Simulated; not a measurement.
## H_i (bond centre, by Cl) (+1) in a 54-atom cell of LiCl (Fm-3m)

Aim: the structure, spin and electronic states of H_i (bond centre, by Cl) in LiCl (Fm-3m) with charge +1. The model is a cell of 54 host atoms with 1 H put in.

Program: an electronic-structure code. Level of theory: plane-wave PAW DFT, PBE; relaxation and single points of a defect supercell at fixed charge in a uniform background. Results are calculated unless marked as measured.

### Step 1. The structure

The cell holds 55 atoms: 27 Li, 27 Cl and 1 H. Cell: a = 10.923 Å, b = 10.923 Å, c = 10.923 Å, α = 60.0°, β = 60.0°, γ = 60.0°. It derives from LiCl (space group Fm-3m). Nearest the centre at fractional (0.417, 0.583, 0.583): H55 at 0.00 Å, Cl28 at 1.29 Å, Li35 at 1.29 Å, Li51 at 2.88 Å, Li47 at 2.88 Å, Li29 at 2.88 Å, Li33 at 2.88 Å, Cl16 at 2.88 Å. The cell carries charge +1.

As a file:

```xyz
55
Lattice="0.0000 7.7238 7.7238 7.7238 0.0000 7.7238 7.7238 7.7238 0.0000" Properties=species:S:1:pos:R:3 pbc="T T T"
Li    0.0000    0.0000    0.0000
Cl    2.5746    2.5746    2.5746
Li    2.5746    2.5746    0.0000
Cl    5.1492    5.1492    2.5746
Li    5.1492    5.1492    0.0000
Cl    7.7238    7.7238    2.5746
Li    2.5746    0.0000    2.5746
Cl    5.1492    2.5746    5.1492
Li    5.1492    2.5746    2.5746
Cl    7.7238    5.1492    5.1492
Li    7.7238    5.1492    2.5746
Cl   10.2984    7.7238    5.1492
Li    5.1492    0.0000    5.1492
Cl    7.7238    2.5746    7.7238
Li    7.7238    2.5746    5.1492
Cl   10.2984    5.1492    7.7238
Li   10.2984    5.1492    5.1492
Cl   12.8730    7.7238    7.7238
Li    0.0000    2.5746    2.5746
Cl    2.5746    5.1492    5.1492
Li    2.5746    5.1492    2.5746
Cl    5.1492    7.7238    5.1492
Li    5.1492    7.7238    2.5746
Cl    7.7238   10.2984    5.1492
Li    2.5746    2.5746    5.1492
Cl    5.1492    5.1492    7.7238
Li    5.1492    5.1492    5.1492
Cl    7.7238    7.7238    7.7238
Li    7.7238    7.7238    5.1492
Cl   10.2984   10.2984    7.7238
Li    5.1492    2.5746    7.7238
Cl    7.7238    5.1492   10.2984
Li    7.7238    5.1492    7.7238
Cl   10.2984    7.7238   10.2984
Li   10.2984    7.7238    7.7238
Cl   12.8730   10.2984   10.2984
Li    0.0000    5.1492    5.1492
Cl    2.5746    7.7238    7.7238
Li    2.5746    7.7238    5.1492
Cl    5.1492   10.2984    7.7238
Li    5.1492   10.2984    5.1492
Cl    7.7238   12.8730    7.7238
Li    2.5746    5.1492    7.7238
Cl    5.1492    7.7238   10.2984
Li    5.1492    7.7238    7.7238
Cl    7.7238   10.2984   10.2984
Li    7.7238   10.2984    7.7238
Cl   10.2984   12.8730   10.2984
Li    5.1492    5.1492   10.2984
Cl    7.7238    7.7238   12.8730
Li    7.7238    7.7238   10.2984
Cl   10.2984   10.2984   12.8730
Li   10.2984   10.2984   10.2984
Cl   12.8730   12.8730   12.8730
H     9.0111    7.7238    7.7238
```

The host's dielectric constants go in as inputs: 3.15 for the electrons alone, 9.35 with the ions, computed on the host (DFPT, PBEsol, on the LDA cell), and a cell off the functional's own equilibrium shifts the ionic part.

The cell's shortest repeat is 10.9 Å.

### Step 2. Relaxation, PBE

Each atom starts 0.05 Å or so off its site in a random direction: a symmetric start keeps its symmetry, and would miss off-centre moves and Jahn–Teller distortions. Forces are taken at the zone centre alone. The cell holds 1 electron fewer than the neutral one, with a uniform background that keeps it neutral on the whole.

The input, qp1.relax_smeared/input.yaml:

```yaml
crystal:
  lattice:
    - [0.0, 2.57460719, 2.57460719]
    - [2.57460719, 0.0, 2.57460719]
    - [2.57460719, 2.57460719, 0.0]
  atoms:
    - { symbol: Li, position: [0.0, 0.0, 0.0] }
    - { symbol: Cl, position: [0.5, 0.5, 0.5] }
  supercell: [3, 3, 3]
  defects:
    - { interstitial: { symbol: H, position: [0.416667, 0.583333, 0.583333] } }
total_charge: 1
basis:
  ecutwfc: 420
  xc_grid: 2
hamiltonian:
  xc: pbe
  pseudopotentials: { kind: paw, paw: { folder: soft_1 } }
kpoints:
  mp_grid: { grid: [1, 1, 1] }
scf:
  occupations: { method: fermi_dirac, width: 0.01 }
  max_iter: 60
output:
  forces: true
  charged_corrections: { epsilon: 3.15, static_epsilon: 9.35 }
relax:
  f_tol: 0.01
  max_steps: 80
  random_displacement: { amplitude: 0.05, seed: 57 }
checkpoint:
  write: "../qp1.relax_smeared.run"
  compress: false
  write_wavefunctions: true
  write_every: 100000
```

Started as:

```console
> dft run input.yaml --threads 4 --pin off --max-ram 7536MiB --backend cpu --events-out ev --progress --plain --runs-dir out
```

Numbers of over 12 decimals in the logs are rounded to 6 here.

The log of the run:

```text
[... repeated set-up lines and file paths are left out, and long positions are rounded to six places ...]
Engine: dft, aarch64-unknown-linux-gnu
Pseudopotentials: kind: paw
Pseudopotential: Li, paw, valence charge 3, recommended cutoff 420 eV (normal), soft_1/Li.paw
Pseudopotential: Cl, paw, valence charge 7, recommended cutoff 420 eV (normal), soft_1/Cl.paw
Pseudopotential: H, paw, valence charge 1, recommended cutoff 420 eV (normal), soft_1/H.paw
Functional definition: PBE
  parameter kappa = 0.804
  parameter beta = 0.066725
  exchange = pbe_x(kappa = kappa, mu = beta*pi^2/3)
  correlation = pbe_c(beta = beta)
Crystal: 55 atoms, lattice volume = 921.567 Å³
Basis set: ecut = 420 eV, 18053 PW (Γ), exchange–correlation on 150×150×150 points (8 copies of the dense FFT grid, shifted against one another)
Bands: 190, of which v1, the nominal top of the filled ones, is band 135 counted from 1 (134 counted from 0)
Symmetry: 1 space group operations
k-points: 1
Non-local potential: Li, projectors of the file, l = 0: 3, l = 1: 2, l = 2: 1
Non-local potential: Cl, projectors of the file, l = 0: 2, l = 1: 2, l = 2: 1
Non-local potential: H, projectors of the file, l = 0: 2, l = 1: 1
PAW form: soft (Blöchl's): semilocal exchange-correlation on the pseudo side does not see the compensation charge
PAW one-centre angular grid: Li, 110 points (default); XC on 96 Gauss nodes
PAW one-centre angular grid: Cl, 110 points (default); XC on 64 Gauss nodes
PAW one-centre angular grid: H, 110 points (default); XC on 64 Gauss nodes
Initial density: superposition of atomic densities (chi_scale 0.1, normalization cell, long waves kept (reshape's long-wave potential 0.04 eV rms))
Initial wavefunctions: pseudopotential atomic-orbital guess
Functional: x = pbe(κ = 0.804, μ = 0.219515), c = pbe(β = 0.066725)
SCF iter   1: F=—  HF=-34786.169708 eV  |F-HF|=—  |Δ(HF+E_count)|=         —  Δρ=3.23e-2  dr2=8.60e0  ethr=3.10e-3  ⟨swp⟩=7.0  Hψ=910  notcnv=0  defer=30
preconditioner: auto → Resta (q_TF=auto, 2.223 Å⁻¹)  ε∞=3.0  [insulator: Δε(μ)=4.362 eV  Ē_g=12.820 eV  σ=0.010 eV  W_gap=1.00  n_scr=168 (ndim 8)  ℏωp=18.0 eV  f_vac=0.000  D(μ)=0.00/eV (n_scr^D=0)  ε∞_Penn≈3.0]
SCF iter   2: F=—  HF=-34786.226269 eV  |F-HF|=—  |Δ(HF+E_count)|=   5.66e-2  Δρ=1.77e-2  dr2=2.58e0  ethr=3.10e-3  ⟨swp⟩=3.0  Hψ=312  notcnv=0  defer=49
SCF iter   3: F=—  HF=-34786.085129 eV  |F-HF|=—  |Δ(HF+E_count)|=   1.41e-1  Δρ=2.70e-3  dr2=1.04e-1  ethr=9.57e-4  ⟨swp⟩=5.0  Hψ=315  notcnv=0  defer=49
SCF iter   4: F=—  HF=-34786.102880 eV  |F-HF|=—  |Δ(HF+E_count)|=   1.78e-2  Δρ=8.80e-4  dr2=5.14e-3  ethr=3.86e-5  ⟨swp⟩=5.0  Hψ=349  notcnv=0  defer=49
SCF iter   5: F=—  HF=-34786.108857 eV  |F-HF|=—  |Δ(HF+E_count)|=   5.98e-3  Δρ=1.34e-4  dr2=2.25e-4  ethr=1.90e-6  ⟨swp⟩=3.0  Hψ=259  notcnv=0  defer=49
SCF iter   6: F=—  HF=-34786.108675 eV  |F-HF|=—  |Δ(HF+E_count)|=   1.82e-4  Δρ=3.58e-5  dr2=8.92e-6  ethr=8.33e-8  ⟨swp⟩=2.0  Hψ=271  notcnv=0  defer=49
SCF iter   7: F=-34786.108696 eV  HF=-34786.108696 eV  |F-HF|=3.26e-7  |Δ(HF+E_count)|=   2.12e-5  Δρ=6.97e-6  dr2=5.36e-7  ethr=9.26e-10  ⟨swp⟩=5.0  Hψ=573  notcnv=0
SCF 1 converged in 7 iterations: F = -34786.108696 eV  dr2 = 5.36e-7
  greatest PAW one-centre occupation: 1.000 electrons in one spin orbital (limit 2), on the Li atom at site 4 (counted from 0), in its partial waves of l = 0
relax step   1: F+E_penalty+E_count = -34786.10869640 eV  Δ(F+E_penalty+E_count) = +0.000e0 eV  max|allowed force component| = 5.200e0 eV/Å  Δτ_max = 0.0000 Å  (7 SCF iters, dr2 threshold 2.50e-6 eV, accepted)
[... the SCF cycles and remarks between the steps are left out from here to the last step ...]
relax step   2: F+E_penalty+E_count = -34787.50883859 eV  Δ(F+E_penalty+E_count) = -1.400e0 eV  max|allowed force component| = 3.064e0 eV/Å  Δτ_max = 0.1946 Å  (5 SCF iters, dr2 threshold 1.00e-4 eV, accepted)
relax step   3: F+E_penalty+E_count = -34788.09565851 eV  Δ(F+E_penalty+E_count) = -5.868e-1 eV  max|allowed force component| = 1.809e0 eV/Å  Δτ_max = 0.2000 Å  (5 SCF iters, dr2 threshold 1.00e-4 eV, accepted)
relax step   4: F+E_penalty+E_count = -34788.37666676 eV  Δ(F+E_penalty+E_count) = -2.810e-1 eV  max|allowed force component| = 1.184e0 eV/Å  Δτ_max = 0.1947 Å  (5 SCF iters, dr2 threshold 1.00e-4 eV, accepted)
relax step   5: F+E_penalty+E_count = -34788.50350354 eV  Δ(F+E_penalty+E_count) = -1.268e-1 eV  max|allowed force component| = 9.606e-1 eV/Å  Δτ_max = 0.1949 Å  (4 SCF iters, dr2 threshold 1.00e-4 eV, accepted)
relax step   6: F+E_penalty+E_count = -34788.57534255 eV  Δ(F+E_penalty+E_count) = -7.184e-2 eV  max|allowed force component| = 6.297e-1 eV/Å  Δτ_max = 0.2000 Å  (4 SCF iters, dr2 threshold 1.00e-4 eV, accepted)
relax step   7: F+E_penalty+E_count = -34788.65851020 eV  Δ(F+E_penalty+E_count) = -8.317e-2 eV  max|allowed force component| = 2.904e-1 eV/Å  Δτ_max = 0.1977 Å  (4 SCF iters, dr2 threshold 1.00e-4 eV, accepted)
relax step   8: F+E_penalty+E_count = -34788.75122740 eV  Δ(F+E_penalty+E_count) = -9.272e-2 eV  max|allowed force component| = 1.155e-1 eV/Å  Δτ_max = 0.2000 Å  (5 SCF iters, dr2 threshold 1.79e-5 eV, accepted)
relax step   9: F+E_penalty+E_count = -34788.81381429 eV  Δ(F+E_penalty+E_count) = -6.259e-2 eV  max|allowed force component| = 7.237e-2 eV/Å  Δτ_max = 0.2000 Å  (6 SCF iters, dr2 threshold 2.11e-6 eV, accepted)
relax step  10: F+E_penalty+E_count = -34788.82370517 eV  Δ(F+E_penalty+E_count) = -9.891e-3 eV  max|allowed force component| = 3.463e-2 eV/Å  Δτ_max = 0.1297 Å  (6 SCF iters, dr2 threshold 8.28e-7 eV, accepted)
relax step  11: F+E_penalty+E_count = -34788.82452686 eV  Δ(F+E_penalty+E_count) = -8.217e-4 eV  max|allowed force component| = 9.375e-3 eV/Å  Δτ_max = 0.0405 Å  (5 SCF iters, dr2 threshold 2.75e-7 eV, accepted)
relax step  12: F+E_penalty+E_count = -34788.82452689 eV  Δ(F+E_penalty+E_count) = -3.657e-8 eV  max|allowed force component| = 9.389e-3 eV/Å  Δτ_max = 0.0000 Å  (2 SCF iters, accepted)
SCF iter   1: F=—  HF=-34788.825116 eV  |F-HF|=—  |Δ(HF+E_count)|=         —  Δρ=6.02e-4  dr2=3.83e-3  ethr=1.44e-5  ⟨swp⟩=7.0  Hψ=512  notcnv=0  defer=46
SCF iter   2: F=—  HF=-34788.824762 eV  |F-HF|=—  |Δ(HF+E_count)|=   3.55e-4  Δρ=3.02e-4  dr2=7.72e-4  ethr=1.42e-6  ⟨swp⟩=3.0  Hψ=302  notcnv=0  defer=46
SCF iter   3: F=—  HF=-34788.824789 eV  |F-HF|=—  |Δ(HF+E_count)|=   2.70e-5  Δρ=6.12e-5  dr2=4.62e-5  ethr=2.86e-7  ⟨swp⟩=3.0  Hψ=238  notcnv=0  defer=46
SCF iter   4: F=—  HF=-34788.824538 eV  |F-HF|=—  |Δ(HF+E_count)|=   2.50e-4  Δρ=1.40e-5  dr2=1.78e-6  ethr=1.71e-8  ⟨swp⟩=2.0  Hψ=239  notcnv=0  defer=46
SCF iter   5: F=—  HF=-34788.824539 eV  |F-HF|=—  |Δ(HF+E_count)|=   8.85e-7  Δρ=3.25e-6  dr2=1.04e-7  ethr=6.60e-10  ⟨swp⟩=2.0  Hψ=279  notcnv=0  defer=46
SCF iter   6: F=-34788.824539 eV  HF=-34788.824539 eV  |F-HF|=3.26e-9  |Δ(HF+E_count)|=   6.12e-8  Δρ=6.35e-7  dr2=3.66e-9  ethr=3.70e-11  ⟨swp⟩=5.0  Hψ=546  notcnv=0
SCF 13 converged in 6 iterations: F = -34788.824539 eV  dr2 = 3.66e-9
relax step  13: F+E_penalty+E_count = -34788.82453910 eV  Δ(F+E_penalty+E_count) = -1.220e-5 eV  max|allowed force component| = 8.778e-3 eV/Å  Δτ_max = 0.0343 Å  (6 SCF iters, accepted)
NSCF: frozen V_eff on 1 k-points
the band table was solved once a step of the walk had ended and its energy, with any forces and stress, was formed, with the checks that follow a solve (1108 applications of the Hamiltonian). They found nothing against the state; [...]
SCF converged after 6 iterations
Free energy (F): -34788.824539 eV
Harris-Foulkes:  -34788.824539 eV  (|F-HF|=3.26e-9)
Internal energy: -34788.824539 eV  (E = F + TS)
E sigma→0 (E₀):  -34788.824539 eV
Fermi energy:    4.504313 eV
--- Per-component energies (eV) ---
  E_band       = -2812.746902
  E_kinetic    = 4599.289395
  E_local      = -8960.313165  (includes V_loc(G=0)·N_el)
  E_nonlocal   = 310.221667
  E_hartree    = 2642.986946
  E_xc         = -3169.953509
  E_vxc        = -3492.205507  (∫ρ·V_xc dr)
  E_paw        = -18450.216561  (= ΣΔE_a)
  E_vpaw       = -555.722361  (= ΣTr[D̂ρ^β])
  E_aug_tail   = 0.008901  (compensation charges beyond the density's cutoff)
  E_ewald      = -11760.848213
  E_smearing   = -0.000000  (= −TS)
  E_closure    = -0.000000  (closes the sum)
  E_deformation_potential = 11.264114  (in the stress; not in F)
  Σ components = -34788.824539   (vs F -34788.824539, Δ=0.00e0)
--- Forces (eV/Å), atoms counted from 1 ---
  atom   1  Li     0.00068046     0.00005106     0.00040191
  atom   2  Cl    -0.00168237     0.00158155    -0.00137728
  [... 13 atoms left out ...]
  atom  16  Cl    -0.00153188     0.00240494     0.00411554
  [... 11 atoms left out ...]
  atom  28  Cl    -0.00039528     0.00148599     0.00203787
  atom  29  Li     0.00345518    -0.00022214    -0.00188369
  atom  30  Cl    -0.00349654    -0.00385553     0.00471781
  [... 2 atoms left out ...]
  atom  33  Li    -0.00058865    -0.00209897    -0.00025917
  atom  34  Cl     0.00837507     0.00111392     0.00843327
  atom  35  Li     0.00227716     0.00059739    -0.00280516
  [... 11 atoms left out ...]
  atom  47  Li     0.00009968     0.00203852     0.00014283
  [... 3 atoms left out ...]
  atom  51  Li    -0.00407605     0.00026654     0.00156164
  [... 3 atoms left out ...]
  atom  55  H     -0.00677334    -0.00168113    -0.00877805
  max |Σ_I F_I| component: 6.08e-6 eV/Å
--- Charged-cell corrections in eV (Makov–Payne, q = +1.000 e, ε = 9.350) ---
  F (periodic)     = -34788.824539  (uncorrected; the corrections below are reported, never added to it)
  E_corr1          = +0.228546  (monopole, q²α_M/2εL)
  F Makov-Payne    = -34788.595993  (F + E_corr1; no measured alignment; for a localised charge, not one spread in a band: unchecked)
  no potential alignment in this run, which stands beside a crystal: run the host's input off dft write-host-input, and read the two finished runs by dft place-levels (neither reads a slab, a wire or a sheet, whose cell leaves a vacuum)
--- Band table (eV) ---
  k-point 0: bands = ["-42.0135", "-42.0131", "-41.9708", "-41.9705", [... 182 left out ...] "11.8691", "11.9691", "11.9768", "12.0233"]
--- Relaxed structure (13 steps of the walk, 13 accepted, 0 SCFs on fresh bases) ---
  F+E_penalty+E_count = -34788.82453910 eV   max|allowed force component| = 8.778e-3 eV/Å
  atoms:
    - { symbol: Li, position: [-0.001272, -0.001217, 0.001495] }
    - { symbol: Cl, position: [0.165996, 0.164480, 0.168825] }
    [... 13 atoms left out ...]
    - { symbol: Cl, position: [0.161614, 0.832558, 0.504530] }
    [... 11 atoms left out ...]
    - { symbol: Cl, position: [0.498657, 0.523127, 0.501572] }
    - { symbol: Li, position: [0.318773, 0.321318, 0.681460] }
    - { symbol: Cl, position: [0.495666, 0.498472, 0.838679] }
    [... 2 atoms left out ...]
    - { symbol: Li, position: [0.324797, 0.673326, 0.327602] }
    - { symbol: Cl, position: [0.498779, 0.808144, 0.501450] }
    - { symbol: Li, position: [0.293290, 0.665294, 0.706768] }
    [... 11 atoms left out ...]
    - { symbol: Li, position: [0.672597, 0.325503, 0.675423] }
    [... 3 atoms left out ...]
    - { symbol: Li, position: [0.704074, 0.665396, 0.296055] }
    [... 3 atoms left out ...]
    - { symbol: H, position: [0.498842, 0.666234, 0.501521] }
```

Wall time 71 s (4 threads of Arm Neoverse N1, shared host); peak memory 0.92 GiB; 4.4 min of CPU time.

Relaxation path:

| step | energy less that of the first step (eV) | largest force component (eV/Å) |
| --- | --- | --- |
| 1 | 0.0000 | 5.2002 |
| 2 | -1.4001 | 3.0638 |
| 3 | -1.9870 | 1.8095 |
| 4 | -2.2680 | 1.1843 |
| 5 | -2.3948 | 0.9606 |
| 6 | -2.4666 | 0.6297 |
| 7 | -2.5498 | 0.2904 |
| 8 | -2.6425 | 0.1155 |
| 9 | -2.7051 | 0.0724 |
| 10 | -2.7150 | 0.0346 |
| 11 | -2.7158 | 0.0094 |
| 12 | -2.7158 | 0.0094 |
| 13 | -2.7158 | 0.0088 |

The atoms that moved most (Å, from the sites as typed, ahead of the random displacement, the mean shift of all atoms taken out):

| atom | dx | dy | dz | length |
| --- | --- | --- | --- | --- |
| H55 | 0.006 | 0.001 | 1.270 | 1.270 |
| Li35 | 0.296 | -0.001 | -0.325 | 0.439 |
| Li51 | -0.301 | -0.001 | 0.274 | 0.407 |
| Cl34 | -0.186 | 0.000 | -0.209 | 0.280 |
| Cl28 | 0.188 | 0.000 | 0.164 | 0.249 |
| Li29 | 0.019 | 0.000 | -0.210 | 0.211 |
| Li23 | 0.190 | 0.000 | -0.043 | 0.195 |
| Li45 | -0.186 | 0.000 | -0.005 | 0.186 |

The largest force component ends at 0.0088 eV/Å, within the tolerance of 0.01 eV/Å. The energy fell by 2.72 eV, counted from the randomly displaced start.

Neighbours of H55 at the end:

| atom | distance (Å) |
| --- | --- |
| Cl34 | 1.549 |
| Cl28 | 1.564 |
| Li51 | 2.243 |
| Li35 | 2.244 |
| Cl46 | 3.179 |
| Cl30 | 3.180 |
| Cl32 | 3.180 |
| Cl16 | 3.181 |
| Li53 | 3.239 |

Among the atoms that came to bonding distance: Cl34–H55 1.55 Å (from 2.88).

(Continued in part 2 of 2.)

[Logs are printed without paths, hosts, clocks, repeated set-up lines and the standing remarks that a program may print on its own settings, such as how far it seeks lower states.]

[Hosts, paths, dates, database ids (printed as entryN), source tags and the programs' standing remarks are cut or masked in the printed files.]

[A defect's name tells the site on which it was built; relaxed atoms can leave that site.]

[For some hosts the program warned that the k-mesh of the response run may be too coarse for force constants and the static dielectric constant; such warnings are not shown here.]
